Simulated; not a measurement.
# Bands, cutoff and cost in G0W0 for BiOBr (P4/nmm)

How do accuracy and time trade against each other in G0W0 on BiOBr (P4/nmm)?

Program: an electronic-structure code. Level of theory: G0W0 on LDA, plane waves, PAW. Results are calculated unless marked as measured.

This is a report of a sequence of runs, with most program output left out.

The database entry behind the starting cell differs from later determinations by our own check (0.1 to 0.3 % short, probably kX units), so it need not match the best structure at ambient conditions.

### 1. Starting point

Symmetry: P4/nmm, No. 129, tetragonal system. Conventional cell: a = 3.916 Å, b = 3.916 Å, c = 8.077 Å, α = 90.00°, β = 90.00°, γ = 90.00°. Nearest to Bi lie 4 O at 2.32 Å and 4 Br at 3.18 Å. Nearest to Br lie 4 Bi at 3.18 Å. Nearest to O lie 4 Bi at 2.32 Å. Farther neighbours and most contacts between anions are not listed.

The cell and positions come from the Crystallography Open Database and are kept as given unless a step says otherwise. Spin-orbit coupling is left out unless a step names it. The default PAW set here is soft_2. Its files were made with PBE.

### 2. 182 empty bands, screening to 75 eV

Now the one-shot GW correction: screening in the RPA, then the self-energy of the levels asked for.

input.yaml reads:

```yaml
crystal:
  lattice:
    - [3.916, 0.0, 0.0]
    - [0.0, 3.916, 0.0]
    - [0.0, 0.0, 8.077]
  atoms:
    - { symbol: Bi, position: [0.0, 0.5, 0.154] }
    - { symbol: Bi, position: [0.5, 0.0, 0.846] }
    - { symbol: Br, position: [0.0, 0.5, 0.653] }
    - { symbol: Br, position: [0.5, 0.0, 0.347] }
    - { symbol: O, position: [0.0, 0.0, 0.0] }
    - { symbol: O, position: [0.5, 0.5, 0.0] }
kpoints:
  mp_grid: { grid: [4, 4, 2] }
hamiltonian:
  xc: lda
scf:
  occupations: { method: fixed }
gw:
  n_empty_bands: 182
  ecut_chi: 75
  qp_bands: [v2, c2]
  qp_kpoints: band_edges
  screening: { model: contour_deformation }
```

Command:

```sh
> dft run input.yaml --threads 3 --pin off --max-ram 64512MiB --backend cuda --events-out ev --progress --plain --runs-dir out --devices 1 --max-vram 24GiB  # rebuilt from the run's record
```

The job ended after 7.2 s (1 × NVIDIA H100 80GB HBM3 (shared by 3 runs) with 3 threads of AMD EPYC 7R13 (Zen 3), shared host; peak memory 1.2 GiB).

Numbers from this step:

* bands summed: 210
* RPA ε∞ on this mesh (eigenvalues): 5.611, 7.633, 7.633
* plane waves in the screening matrix: 175
* q-points in the mesh: 32
* G0W0 gap on the mesh: 3.028 eV
* k of the valence top: 0, -0.5, 0
* k of the conduction bottom: 0, 0, -0.5
* starting gap on the mesh: 2.159 eV
* Z at the valence top: 0.7596
* Z at the conduction bottom: 0.8078
* least direct G0W0 gap on the computed points: 3.276 eV

The gap on the mesh goes from 2.16 eV to 3.03 eV, a correction of +0.87 eV, though a band edge has moved to another state.

### 3. 516 empty bands, screening to 150 eV

Another rung: the empty bands reach about as high as the screening cutoff, so the two stay in balance.

Edit input.yaml of step 2 so:

```diff
@@ -19,4 +19,4 @@
 gw:
-  n_empty_bands: 182
-  ecut_chi: 75
+  n_empty_bands: 516
+  ecut_chi: 150
   qp_bands: [v2, c2]
```

Elapsed: 15 s, on 1 × NVIDIA H100 80GB HBM3 (shared by 3 runs) with 3 threads; peak memory 1.8 GiB.

This step gave:

| Item | Value |
| --- | --- |
| bands summed | 544 |
| RPA ε∞ on this mesh (eigenvalues) | 5.577, 7.545, 7.545 |
| plane waves in the screening matrix | 509 |
| q-points in the mesh | 32 |
| G0W0 gap on the mesh | 3.197 eV |
| k of the valence top | 0, -0.5, -0.5 |
| k of the conduction bottom | 0, 0, -0.5 |
| starting gap on the mesh | 2.159 eV |
| Z at the valence top | 0.7541 |
| Z at the conduction bottom | 0.8053 |
| least direct G0W0 gap on the computed points | 3.428 eV |

Against the run with 4×4×2 mesh, 182 empty bands, screening to 75 eV, the gap moves by +0.17 eV.

### 4. 1111 empty bands, screening to 250 eV

Edit input.yaml of step 3 so:

```diff
@@ -19,4 +19,4 @@
 gw:
-  n_empty_bands: 516
-  ecut_chi: 150
+  n_empty_bands: 1111
+  ecut_chi: 250.0
   qp_bands: [v2, c2]
```

Elapsed: 57 s, on 1 × NVIDIA H100 80GB HBM3 (shared by 3 runs) with 3 threads; peak memory 3.9 GiB; 2.2 min of CPU time.

Numbers from this step:

```yaml
bands_summed: 1139
rpa_eps_infinity_on_this_mesh_eigenvalues: 5.565, 7.516, 7.516
plane_waves_in_the_screening_matrix: 1109
g0w0_gap_on_the_mesh: 3.285 eV
k_of_the_valence_top: 0, -0.5, -0.5
k_of_the_conduction_bottom: 0, 0, -0.5
starting_gap_on_the_mesh: 2.159 eV
least_direct_g0w0_gap_on_the_computed_points: 3.487 eV
```

Against the run with 4×4×2 mesh, 516 empty bands, screening to 150 eV, the gap moves by +0.09 eV.

### 5. Changing the frequency model: 4×4×2 mesh, 1111 empty bands, screening to 250 eV, plasmon pole

A plasmon pole stands in for the full frequency dependence of the screening; this run shows what that costs in accuracy.

Edit input.yaml of step 4 so:

```diff
@@ -23,2 +23,2 @@
   qp_kpoints: band_edges
-  screening: { model: contour_deformation }
+  screening: { model: godby_needs }
```

Wall time 73 s (1 × NVIDIA H100 80GB HBM3 (shared by 3 runs) with 3 threads); peak memory 4.8 GiB; 2.8 min of CPU time.

This step gave:

```yaml
bands_summed: 1139
plasmon_pole_fit_frequency: 24.97 eV
rpa_eps_infinity_on_this_mesh_eigenvalues: 5.565, 7.516, 7.516
plane_waves_in_the_screening_matrix: 1109
g0w0_gap_on_the_mesh: 3.259 eV
k_of_the_valence_top: 0, -0.5, -0.5
k_of_the_conduction_bottom: 0, 0, -0.5
starting_gap_on_the_mesh: 2.159 eV
least_direct_g0w0_gap_on_the_computed_points: 3.530 eV
```

Against the run with 4×4×2 mesh, 1111 empty bands, screening to 250 eV, the gap moves by −0.03 eV.

### 6. Changing the files and raising the bands: 4×4×2 mesh, 1647 empty bands, screening to 325 eV, hard PAW files

Other atomic data (hard PAW) test the pseudisation: the cutoff goes from 420 to 930 eV and the valence electrons from 56 to 92, which opens shells that were frozen. Bands and screening cutoff change too, so the step is no clean test of the files.

Edit input.yaml of step 5 so:

```diff
@@ -16,2 +16,3 @@
   xc: lda
+  pseudopotentials: { kind: paw, source: dft }
 scf:
@@ -19,6 +20,6 @@
 gw:
-  n_empty_bands: 1111
-  ecut_chi: 250.0
+  n_empty_bands: 1647
+  ecut_chi: 325.0
   qp_bands: [v2, c2]
   qp_kpoints: band_edges
-  screening: { model: godby_needs }
+  screening: { model: contour_deformation }
```

Run time: 2.2 min. Hardware: 1 × NVIDIA H100 80GB HBM3 (shared by 3 runs) with 3 threads; peak memory 8.9 GiB.

Numbers from this step:

| Item | Value |
| --- | --- |
| bands summed | 1693 |
| RPA ε∞ on this mesh (eigenvalues) | 5.560, 7.500, 7.500 |
| plane waves in the screening matrix | 1643 |
| G0W0 gap on the mesh | 3.319 eV |
| k of the valence top | 0, -0.5, -0.5 |
| k of the conduction bottom | 0, 0, -0.5 |
| starting gap on the mesh | 2.166 eV |
| least direct G0W0 gap on the computed points | 3.512 eV |

Against the run with 4×4×2 mesh, 1111 empty bands, screening to 250 eV, the gap moves by +0.03 eV.

### 7. Convergence and cost

Times are wall times on 1 × NVIDIA H100 80GB HBM3 (shared by 3 runs) with 3 threads of AMD EPYC 7R13 (Zen 3), shared host, good to a factor of about two.

| mesh | files | frequency | bands summed | cutoff (eV) | start (eV) | G0W0 (eV) | time | host memory (GiB) |
| --- | --- | --- | --- | --- | --- | --- | --- | --- |
| 4×4×2 | default PAW | contour deformation | 210 | 75 | 2.159 | 3.028 | 7.2 s | 1.2 |
| 4×4×2 | default PAW | contour deformation | 544 | 150 | 2.159 | 3.197 | 15 s | 1.8 |
| 4×4×2 | default PAW | contour deformation | 1139 | 250 | 2.159 | 3.285 | 57 s | 3.9 |
| 4×4×2 | default PAW | plasmon pole | 1139 | 250 | 2.159 | 3.259 | 73 s | 4.8 |
| 4×4×2 | hard PAW | contour deformation | 1693 | 325 | 2.166 | 3.319 | 2.2 min | 8.9 |

The parts of the quasiparticle energy at the two band edges (eV; QP = start + Σx + Σc − Vxc):

| run | edge | start | Σx | Σc | Vxc | Z | QP |
| --- | --- | --- | --- | --- | --- | --- | --- |
| 210 bands | valence top | 7.13 | -21.18 | 2.69 | -18.39 | 0.76 | 7.04 |
| 210 bands | conduction bottom | 9.33 | -9.79 | -3.40 | -13.92 | 0.81 | 10.06 |
| 544 bands | valence top | 7.17 | -21.09 | 2.36 | -18.20 | 0.75 | 6.65 |
| 544 bands | conduction bottom | 9.33 | -9.79 | -3.62 | -13.92 | 0.81 | 9.84 |
| 1139 bands | valence top | 7.17 | -21.09 | 2.17 | -18.20 | 0.75 | 6.46 |
| 1139 bands | conduction bottom | 9.33 | -9.79 | -3.72 | -13.92 | 0.80 | 9.75 |

 Where G0W0 reorders the edges (210 bands), the two states listed lie further apart at the start than the starting gap.

### 8. What came out

```yaml
210_bands_75_ev: 3.028 eV
544_bands_150_ev: 3.197 eV
1139_bands_250_ev: 3.285 eV
estimated_limit_in_bands_and_cutoff: 3.37 eV
mesh_and_start: 4×4×2, LDA
```

**Reading.** A line in one over the bands through the two highest rungs gives 3.37 eV, +0.08 eV from the top rung; the pair below can't check it, so it is rough. The rungs stand 0.34 eV (210 bands), 0.17 eV (544 bands) and 0.08 eV (1139 bands) from it. From 210 to 1139 bands the gap moves by +0.26 eV while the time grows 7.9-fold. The plasmon-pole model gives −0.03 eV against contour deformation, 2 % of the correction (the least direct gap moves by +0.04 eV), and saved no time in this program. With hard PAW files and 1693 bands the gap is 3.32 eV; the line for the default PAW files gives 3.31 eV at that count, a difference of +0.01 eV that holds the line's own error too. The cheapest rung within 0.1 eV of this estimate is that with 1139 bands (57 s). The 4×4×2 mesh misses a band edge: over a band path and its finer mesh (run apart) the LDA gap is 2.04 eV, so the G0W0 gap over the zone may lie about 0.12 eV below its value on the mesh. The 4×4×2 mesh is coarse for this cell (its supercell is 16 Å along the shortest edge). The RPA ε∞ on it, from the LDA start, is 5.56 and 7.52; such meshes misread the long-range screening, most where the gap is narrow. Where an edge is built on 6p states of lead, bismuth or thallium, scalar-relativistic gaps usually stand too wide, by a few tenths to over one eV. The many-body steps are scalar-relativistic: spin-orbit coupling is not in them.

[Paths, hosts, dates, memory and timing lines, banners, echoed tables and standing remarks are left out of the program output.]

[Logs are printed without paths, hosts, clocks, repeated set-up lines and the standing remarks that a program may print on its own settings, such as how far it seeks lower states.]

[Runs of the session that timed out or met a known fault of the program may be left out.]

[Cells called generated may have been cut or substituted from an entry of the Crystallography Open Database or the Materials Project.]

[Hosts, paths, dates, database ids (printed as entryN), source tags and the programs' standing remarks are cut or masked in the printed files.]
